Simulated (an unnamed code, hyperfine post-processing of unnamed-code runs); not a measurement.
# NaCrO2: paramagnetic NMR shifts

Wanted: contact shifts and dipolar anisotropies of 23Na and 17O in paramagnetic NaCrO2 at 298 K.

Program: the unnamed code. Level of theory: DFT, PBEsol+U, plane-wave PAW, default files (PAW set soft_2), collinear spin, scalar-relativistic. Results are calculated unless marked as measured.

## (1) Set-up

The structure is trigonal, space group R-3m (No. 166). Conventional cell: a = 2.991 Å, b = 2.991 Å, c = 15.762 Å, α = 90.00°, β = 90.00°, γ = 120.00°. Cr has 6 O at 2.01 Å nearest. Na has 6 O at 2.35 Å nearest. Nearest to O lie 3 Cr at 2.01 Å and 3 Na at 2.35 Å. Farther neighbours and most contacts between anions are not listed.

The cell is a computed entry of the Materials Project; it need not be the form that is stable at ambient conditions. The run's cell holds 8 atoms, a multiple of the primitive cell, so that one ion can be reversed against another. The atoms were relaxed beforehand at this level of theory at fixed cell, with all moments parallel.

## (2) The ferromagnetic state

The hyperfine field is read from the state with all Cr moments parallel, which stands for the saturated paramagnet. A Hubbard U holds the open shell closer to the ion than the plain functional does, which changes how much spin reaches the ligands.

input.yaml

```yaml
crystal:
  lattice:
    - [-2.99080438, 5.18022514, 0.0]
    - [-2.99080438, 0.0, 0.0]
    - [-1.49540219, 0.86337086, 5.2541104]
  atoms:
    - { symbol: Cr, position: [0.0, 0.0, 0.0], spin: 3.0 }
    - { symbol: Cr, position: [0.5, 0.0, 0.0], spin: 3.0 }
    - { symbol: Na, position: [0.25, 0.5, 0.5] }
    - { symbol: Na, position: [0.75, 0.5, 0.5] }
    - { symbol: O, position: [0.1337603237, 0.2675203668, 0.197438619] }
    - { symbol: O, position: [0.6337603237, 0.2675203668, 0.197438619] }
    - { symbol: O, position: [0.3662396763, 0.7324796332, 0.802561381] }
    - { symbol: O, position: [0.8662396763, 0.7324796332, 0.802561381] }
magnetization:
  spin_polarized: true
kpoints:
  mp_grid: { grid: [8, 8, 8] }
scf:
  lower_state_search: "off"
  occupations: { method: fermi_dirac, width: 0.02 }
hamiltonian:
  xc: pbesol
  hubbard: [{ species: Cr, l: d, u_eff: 3.7 }]
output:
  efg:
    contact_densities: true
    quadrupole_moments_barn: { Cr: -0.15, Na: 0.104, O: -0.02558 }
  forces: false
  write_density: true
  write_potential: true
  elf: true
  volumetric_format: npy
```

Run with:

```bash
dft run input.yaml --threads 4 --pin off --max-ram 8192MiB --backend cpu --events-out ev --progress --plain --runs-dir out
```

Numbers of over 12 decimals in the logs are rounded to 6 here.

The log of the run:

```text
[a pick of lines, long numbers rounded; other set-up, energy and force rows are left out]
Functional definition: PBEsol
Crystal: 8 atoms, lattice volume = 81.402 Å³
Basis set: ecut = 420 eV, 1583 PW (Γ)
Symmetry: 8 space group operations
Magnetic group: BNS 166.97 (UNI 1327), of the structure as read, at distance tolerance 4.3e-5 Å
k-points: 150 of 512
Functional: x = pbesol(κ = 0.804, μ = 0.123457), c = pbesol(β = 0.046)
SCF iter   1: F=—  HF=-11893.150427 eV  |F-HF|=—  |Δ(HF+E_count)|=         —  Δρ=5.41e-2 (↑5.38e-2 ↓5.41e-2)  dr2=4.48e0  dr2_m=1.04e0  M=6.000 μB ∫|m|=6.760 μB  β_m=0.30  ethr=3.10e-3  ⟨swp⟩=5.7  Hψ=44546  notcnv=0
preconditioner: auto → Resta (q_TF=auto, 2.661 Å⁻¹)  ε∞=4.1  [insulator: Δε(μ)=0.850 eV  Ē_g=16.578 eV  σ=0.020 eV  W_gap=1.00  n_scr=28 (ndim 8)  ℏωp=29.1 eV  f_vac=0.000  D(μ)=0.00/eV (n_scr^D=0)  ε∞_Penn≈4.1]
SCF iter   2: F=—  HF=-11893.632518 eV  |F-HF|=—  |Δ(HF+E_count)|=   4.82e-1  Δρ=3.92e-2 (↑3.92e-2 ↓3.66e-2)  dr2=2.02e0  dr2_m=5.88e-1  M=6.000 μB ∫|m|=6.739 μB  β_m=0.30  ethr=3.10e-3  ⟨swp⟩=2.2  Hψ=22934  notcnv=0  defer=1146
SCF iter   3: F=—  HF=-11894.010426 eV  |F-HF|=—  |Δ(HF+E_count)|=   3.78e-1  Δρ=2.84e-2 (↑2.84e-2 ↓2.53e-2)  dr2=1.03e0  dr2_m=3.06e-1  M=6.000 μB ∫|m|=6.694 μB  β_m=0.65  ethr=2.89e-3  ⟨swp⟩=2.0  Hψ=15036  notcnv=0  defer=1144
SCF iter   4: F=—  HF=-11894.480909 eV  |F-HF|=—  |Δ(HF+E_count)|=   4.70e-1  Δρ=3.96e-3 (↑3.72e-3 ↓3.96e-3)  dr2=2.40e-2  dr2_m=5.53e-3  M=6.000 μB ∫|m|=6.501 μB  β_m=0.68  ethr=1.47e-3  ⟨swp⟩=2.5  Hψ=24524  notcnv=0  defer=1161
SCF iter   5: F=—  HF=-11894.483793 eV  |F-HF|=—  |Δ(HF+E_count)|=   2.88e-3  Δρ=2.27e-3 (↑1.65e-3 ↓2.27e-3)  dr2=4.41e-3  dr2_m=1.74e-3  M=6.000 μB ∫|m|=6.459 μB  β_m=0.84  ethr=3.42e-5  ⟨swp⟩=2.7  Hψ=24517  notcnv=0  defer=1088
SCF iter   6: F=—  HF=-11894.486817 eV  |F-HF|=—  |Δ(HF+E_count)|=   3.02e-3  Δρ=1.71e-3 (↑1.71e-3 ↓4.82e-4)  dr2=3.04e-3  dr2_m=3.57e-4  M=6.000 μB ∫|m|=6.414 μB  β_m=0.72  ethr=6.30e-6  ⟨swp⟩=2.0  Hψ=24224  notcnv=0  defer=1088
SCF iter   7: F=—  HF=-11894.486447 eV  |F-HF|=—  |Δ(HF+E_count)|=   3.69e-4  Δρ=4.77e-4 (↑2.25e-4 ↓4.77e-4)  dr2=3.73e-4  dr2_m=2.09e-5  M=6.000 μB ∫|m|=6.408 μB  β_m=0.67  ethr=4.34e-6  ⟨swp⟩=2.4  Hψ=21938  notcnv=0  defer=1088
SCF iter   8: F=—  HF=-11894.486424 eV  |F-HF|=—  |Δ(HF+E_count)|=   2.31e-5  Δρ=1.75e-4 (↑1.75e-4 ↓6.25e-5)  dr2=1.72e-5  dr2_m=6.98e-6  M=6.000 μB ∫|m|=6.403 μB  β_m=0.83  ethr=5.33e-7  ⟨swp⟩=2.1  Hψ=16953  notcnv=0  defer=1088
SCF iter   9: F=—  HF=-11894.486445 eV  |F-HF|=—  |Δ(HF+E_count)|=   2.05e-5  Δρ=8.09e-5 (↑8.09e-5 ↓2.66e-5)  dr2=4.82e-6  dr2_m=1.28e-6  M=6.000 μB ∫|m|=6.401 μB  β_m=0.91  ethr=2.46e-8  ⟨swp⟩=2.1  Hψ=19803  notcnv=0  defer=1088
iter 10 met the thresholds in force, and the SCF goes on: an eigenvalue changes by 0.75 meV, over its tolerance of 0.50 meV (output.eigenvalues, Limitations)
SCF iter  10: F=-11894.486445 eV  HF=-11894.486445 eV  |F-HF|=1.74e-8  |Δ(HF+E_count)|=   2.89e-7  Δρ=9.67e-6 (↑6.43e-6 ↓9.67e-6)  dr2=9.04e-8  dr2_m=3.70e-8  M=6.000 μB ∫|m|=6.400 μB  β_m=0.96  ethr=1.43e-10  ⟨swp⟩=8.9  Hψ=52042  notcnv=0
SCF iter  11: F=-11894.486445 eV  HF=-11894.486445 eV  |F-HF|=4.13e-10  |Δ(HF+E_count)|=   3.72e-8  Δρ=1.61e-6 (↑1.11e-6 ↓1.61e-6)  dr2=2.40e-9  dr2_m=8.40e-10  M=6.000 μB ∫|m|=6.400 μB  ethr=1.29e-10  ⟨swp⟩=1.0  Hψ=33168  notcnv=0
SCF 1 converged in 11 iterations: F = -11894.486445 eV  dr2 = 2.40e-9
SCF converged after 11 iterations
an eigenvalue changed by more than its tolerance at an iteration that met the thresholds in force, so the SCF went on 1 time: the last check found none over its tolerance
Magnetization: 6.0000 μB (38.0000 up, 32.0000 down)
Absolute magnetization: 6.4018 μB (∫|ρ↑−ρ↓|, with the PAW one-centre terms)
Per-site moments (μB) at R_I (Å): [(2.504720, 0.830935), (2.504720, 0.830935), (-0.000192789, 0.968168), (-0.000192789, 0.968168), (-0.032607, 0.830935), (-0.032607, 0.830935), (-0.032607, 0.830935), (-0.032607, 0.830935)]
Free energy (F): -11894.486445 eV
Fermi energy:    10.813683 eV
--- PAW observables at the nuclei: V_zz in 10²¹ V/m², potentials from the cell's mean, atoms counted from 1 ---
  atom   1  Cr V_zz =    +1.279487   η = 0.0003   by run symmetry: allowed   C_q = -4.6407 MHz
            electrostatic potential = -2857.639760 V   contact ρ = 76139.532092 e/Å³   contact ρ_s (e/Å³): all electrons -1.622261, valence +4.128328
  atom   2  Cr V_zz =    +1.279487   η = 0.0003   by run symmetry: allowed   C_q = -4.6407 MHz
            electrostatic potential = -2857.639760 V   contact ρ = 76139.532092 e/Å³   contact ρ_s (e/Å³): all electrons -1.622261, valence +4.128328
  atom   3  Na V_zz =    -1.102563   η = 0.0001   by run symmetry: allowed   C_q = -2.7726 MHz
            electrostatic potential = -982.180536 V   contact ρ = 5876.644738 e/Å³   contact ρ_s (e/Å³): all electrons +0.018445, valence +0.015673
  atom   4  Na V_zz =    -1.102563   η = 0.0001   by run symmetry: allowed   C_q = -2.7726 MHz
            electrostatic potential = -982.180536 V   contact ρ = 5876.644738 e/Å³   contact ρ_s (e/Å³): all electrons +0.018445, valence +0.015673
  atom   5  O  V_zz =    -1.611097   η = 0.0001   by run symmetry: allowed   C_q = +0.9965 MHz
            electrostatic potential = -624.069465 V   contact ρ = 2142.622086 e/Å³   contact ρ_s (e/Å³): all electrons -0.216368, valence -0.276822
  atom   6  O  V_zz =    -1.611097   η = 0.0001   by run symmetry: allowed   C_q = +0.9965 MHz
            electrostatic potential = -624.069465 V   contact ρ = 2142.622086 e/Å³   contact ρ_s (e/Å³): all electrons -0.216368, valence -0.276822
  atom   7  O  V_zz =    -1.611097   η = 0.0001   by run symmetry: allowed   C_q = +0.9965 MHz
            electrostatic potential = -624.069465 V   contact ρ = 2142.622086 e/Å³   contact ρ_s (e/Å³): all electrons -0.216368, valence -0.276822
  atom   8  O  V_zz =    -1.611097   η = 0.0001   by run symmetry: allowed   C_q = +0.9965 MHz
            electrostatic potential = -624.069465 V   contact ρ = 2142.622086 e/Å³   contact ρ_s (e/Å³): all electrons -0.216368, valence -0.276822
--- Band table (eV; the first three rows and the last of 300) ---
  k-point 0 ↑: bands = ["-62.6051", "-62.5844", "-40.3882", "-40.3586", "-34.1472", "-34.0497", "-34.0189", "-34.0164", "-33.9785", "-33.9785", "-12.6822", "-12.5605", "-12.4459", "-12.4453", "-12.3905", "-12.3905", "-8.9055", "-7.5447", "-7.4952", "-7.2541", "3.0096", "3.0627", "5.0560", "5.0560", "5.1297", "5.3181", "5.6487", "7.0080", "7.0879", "7.5423", "7.5423", "7.9948", "8.0511", "8.1314", "8.2782", "8.2782", "8.7998", "9.0082", "12.8424", "13.2487", "13.2620", "13.2620", "13.6712", "17.4464", "18.6899", "18.7097"]
  k-point 1 ↑: bands = ["-62.6051", "-62.5844", "-40.3877", "-40.3591", "-34.1472", "-34.0497", "-34.0189", "-34.0164", "-33.9785", "-33.9785", "-12.6817", "-12.5650", "-12.4455", "-12.4453", "-12.3906", "-12.3905", "-8.8754", "-7.5633", "-7.4760", "-7.2881", "2.9770", "3.1387", "5.0591", "5.0591", "5.1053", "5.3701", "5.6484", "7.0492", "7.0872", "7.5443", "7.5443", "7.7734", "8.0376", "8.1315", "8.2687", "8.2687", "8.7886", "9.0789", "12.8624", "13.2514", "13.2692", "13.2692", "13.8732", "17.3987", "18.1205", "19.0809"]
  k-point 2 ↑: bands = ["-62.6051", "-62.5843", "-40.3865", "-40.3602", "-34.1472", "-34.0496", "-34.0189", "-34.0164", "-33.9785", "-33.9785", "-12.6806", "-12.5757", "-12.4452", "-12.4445", "-12.3906", "-12.3906", "-8.7976", "-7.5898", "-7.4480", "-7.3752", "2.9017", "3.3406", "5.0664", "5.0664", "5.0721", "5.4671", "5.6478", "7.0859", "7.1544", "7.3089", "7.5493", "7.5493", "8.0009", "8.1316", "8.2452", "8.2453", "8.7605", "9.1700", "12.9145", "13.2574", "13.2865", "13.2865", "14.4075", "17.2034", "17.5685", "19.2154"]
  k-point 149 ↓: bands = ["-59.5222", "-59.5221", "-40.3586", "-40.3572", "-31.1630", "-31.1630", "-31.0851", "-31.0850", "-30.9499", "-30.9498", "-12.6209", "-12.6199", "-12.5050", "-12.5047", "-12.4467", "-12.4442", "-7.5885", "-7.5846", "-7.3893", "-7.3873", "4.9489", "4.9640", "5.0587", "5.3941", "5.9925", "6.0522", "6.4195", "6.5933", "6.7212", "6.7736", "7.3473", "7.5015", "13.7278", "13.8636", "13.9650", "14.1123", "14.2565", "14.3845", "14.7622", "14.9083", "14.9088", "14.9890", "18.0557", "18.2340", "19.7384", "20.5371"]
Occupation matrices written to <dir>
```

Wall time 31 s (4 threads of Arm Neoverse V1, shared host); peak memory 1.2 GiB; 1.9 min of CPU time.

The cell holds 6.00 μB on 2 Cr, so S = 1.50. The contact field is B = (2μ₀/3) μB ρ_s, 7.769 T for 1 e/Å³, and A_iso = γB/(2πS) sums over all ions. The valence part leaves out the polarisation of the shells that the files keep in the core (H has none; for Li and Na most or all inner electrons count as valence):

```csv
site,atom,atoms in cell,links to Cr,field (T),valence part (T),A_iso (MHz)
Na,3,2,12 Cr through links of 92° (12) and 168° (6),0.143,0.122,1.08
O,5,4,bonded to 3 Cr at 2.01 Å,-1.68,-2.15,6.47
```

Spin density in the ac plane at fractional y = 0.000, with atoms of Cr within 0.2 Å of it.

Values in e/Å³, 8 rows by 16 columns, each cell a mean:
```
2.1 1.0 0.2 0.0 0.0 0.0 0.2 0.9 2.1 1.0 0.2 0.0 0.0 0.0 0.2 0.9
0.2 0.1 0.1 0.0 0.0 0.0 0.0 0.1 0.2 0.1 0.1 0.0 0.0 0.0 0.0 0.1
0.0 0.0 0.0 0.0 0.0 0.0 0.0 0.0 0.0 0.0 0.0 0.0 0.0 0.0 0.0 0.0
0.0 0.0 0.0 0.0 0.0 0.0 0.0 0.0 0.0 0.0 0.0 0.0 0.0 0.0 0.0 0.0
0.0 0.0 0.0 0.0 0.0 0.0 0.0 0.0 0.0 0.0 0.0 0.0 0.0 0.0 0.0 0.0
0.0 0.0 0.0 0.0 0.0 0.0 0.0 0.0 0.0 0.0 0.0 0.0 0.0 0.0 0.0 0.0
0.3 0.1 0.0 0.0 0.0 0.0 0.1 0.4 0.3 0.1 0.0 0.0 0.0 0.0 0.1 0.4
2.8 1.0 0.2 0.0 0.0 0.1 0.6 2.3 2.8 1.0 0.2 0.0 0.0 0.1 0.6 2.3
```
Columns run along a (6.0 Å), rows up along c (5.5 Å). Atoms in or near the plane, at fractional coordinates: Cr at (0.00, 0.00), Cr at (0.50, 0.00).

## (3) One ion reversed at a time

Above the ordering point the moments are not free: their couplings set the Weiss constant, which scales every shift. Reversing one ion measures these couplings, and shows at once how much of each shift that ion sends.

Changes to input.yaml since step 2:

```diff
@@ -6,4 +6,4 @@
   atoms:
-    - { symbol: Cr, position: [0.0, 0.0, 0.0], spin: 3.0 }
-    - { symbol: Cr, position: [0.5, 0.0, 0.0], spin: 3.0 }
+    - { symbol: Cr, position: [0.0, 0.0, 0.0], spin: -2.5 }
+    - { symbol: Cr, position: [0.5, 0.0, 0.0], spin: 2.5 }
     - { symbol: Na, position: [0.25, 0.5, 0.5] }
@@ -29,5 +29 @@
   forces: false
-  write_density: true
-  write_potential: true
-  elf: true
-  volumetric_format: npy
```

The log of the run:

```text
[a pick of lines, long numbers rounded; other set-up, energy and force rows are left out]
[...]
atom   1  Cr V_zz =    +0.697473   η = 0.4826   by run symmetry: allowed   C_q = -2.5297 MHz
[...]
atom   2  Cr V_zz =    +0.697473   η = 0.4826   by run symmetry: allowed   C_q = -2.5297 MHz
[...]
atom   3  Na V_zz =    -1.100352   η = 0.0012   by run symmetry: allowed   C_q = -2.7671 MHz
[...]
atom   4  Na V_zz =    -1.100352   η = 0.0012   by run symmetry: allowed   C_q = -2.7671 MHz
[...]
atom   5  O  V_zz =    -1.763092   η = 0.0336   by run symmetry: allowed   C_q = +1.0905 MHz
[...]
atom   6  O  V_zz =    -1.763092   η = 0.0336   by run symmetry: allowed   C_q = +1.0905 MHz
[...]
atom   7  O  V_zz =    -1.763092   η = 0.0336   by run symmetry: allowed   C_q = +1.0905 MHz
[...]
atom   8  O  V_zz =    -1.763092   η = 0.0336   by run symmetry: allowed   C_q = +1.0905 MHz
[...]
Occupation matrices written to <dir>
```

Elapsed: 19 s, on 4 threads; peak memory 1.1 GiB.

The parallel state has -11894.4864 eV at zero smearing. Each flip reverses one ion with all its periodic images. It gives an energy and, by half the change of the contact field, the share of that set of ions in each shift at 298 K (ppm; atoms of one site can get unlike shares):

```csv
atom reversed,energy (eV),change (meV),Na,O
Cr1,-11894.4868,-0.4,269,-4110 / -2200
```

In mean-field theory Θ = ΔE (S + 1) / (6 S k_B): Θ = -1 K. Couplings between an ion and its own images are missing, and in this cell images lie no farther than 1.2 times the shortest distance between magnetic ions, so couplings that may matter are lost and this Θ is not relied on. Θ = 0 is used for the shifts.

## (4) Cost against result

Spin transfer to the ligands hangs on how far the functional delocalises the open shell, so other levels show how much the fields depend on it.

Contact fields (T) with all moments parallel; times on 4 threads of Arm Neoverse V1, shared host.

```csv
level,moment (μB),time,Na,O
PBEsol +U Cr 3.7 eV,6.00,31 s,0.143,-1.68
PBEsol +U Cr 2.5 eV,6.00,28 s,0.175,-1.29
LDA +U Cr 4.5 eV,6.00,28 s,0.175,-2.40
```

## (5) From fields to shifts

The shift is δ = B · g μB (S + 1) / (3 k_B (T − Θ)) with g = 2; at 298 K and Θ = 0 K one tesla gives 3757 ppm. The anisotropy is a sum over point dipoles on the Cr ions, scaled alike; on atoms bound to Cr, spin in their own p shell adds an anisotropy that this leaves out.

```csv
site,nucleus,δ_iso (ppm),reduced anisotropy (ppm),asymmetry
Na,23Na,538,1950,0.00
O,17O,-6320,-1110,0.00
```

The reduced anisotropy is δ_zz − δ_iso, with zz the principal value farthest from δ_iso. The Weiss constant adds its own doubt: exchange couplings from semilocal functionals with a U can miss even their sign, and a Θ lower by 100 K would lower every shift by 25 %.

23Na MAS at 4.7 T (53.0 MHz), 20 kHz, 298 K; contact and dipolar shift alone, no orbital or quadrupolar part; lines under 1.5 % of the strongest are left out. NMR lines, with heights relative to the strongest:

```csv
position (ppm),label,intensity
-972.1,Na -4,4.6
-594.5,Na -3,27
-216.9,Na -2,100
160.8,Na -1,93
538.4,Na centre,50
916.0,Na +1,11
1293.6,Na +2,54
1671.2,Na +3,34
2048.9,Na +4,26
2426.5,Na +5,10
2804.1,Na +6,3.3
```

17O MAS at 4.7 T (27.1 MHz), 20 kHz, 298 K; contact and dipolar shift alone, no orbital or quadrupolar part; lines under 1.5 % of the strongest are left out. Lines of the NMR spectrum (strongest = 100):

```csv
position (ppm),label,intensity
-7789.2,O -2,4.8
-7052.3,O -1,13
-6315.3,O centre,100
-5578.4,O +1,21
```

## (6) Results

| Property | Result |
| --- | --- |
| spin of Cr | 1.50 |
| Weiss constant, mean field (rough, not used) | -1 K |
| 23Na contact shift at 298 K, Θ = 0 K | 538 ppm |
| 17O contact shift at 298 K, Θ = 0 K | -6320 ppm |

In words: At 298 K the Cr moments shift 23Na on Na by 538 ppm and 17O on O by -6320 ppm, scaled with a pure Curie law. No measured Weiss constant is at hand, and the one from single flips is too rough to scale with, so the shifts are given for a pure Curie law; each 30 K of Θ would move them by about 10 %. Over the levels shown that keep the moment, the field at Na runs from 0.143 T (PBEsol +U Cr 3.7 eV) to 0.175 T (PBEsol +U Cr 2.5 eV). 2 further runs of this session (trial settings, or flips that did not finish) are not shown. All this holds only well above the ordering temperature and the strongest exchange, neither of which is computed. The orbital (chemical) shift and the pseudocontact shift from g anisotropy are not included. For anions bound to the magnetic ion the point-dipole anisotropy lacks the spin in their own p orbitals, and their lines are broad and relax fast. On O total and valence fields differ by over a quarter of the total (by up to 0.28 times the total); that core part hangs on the functional and on the program's treatment of the cores, and where it exceeds the total neither size nor sign of the shift is settled. The dipole sum is for a spherical crystallite; bulk susceptibility, which broadens real lines, and quadrupolar couplings are left out.

[Logs are printed without paths, hosts, clocks, repeated set-up lines and the standing remarks that a program may print on its own settings, such as how far it seeks lower states.]

[Hosts, paths, dates, database ids (printed as entryN), source tags and the programs' standing remarks are cut or masked in the printed files.]
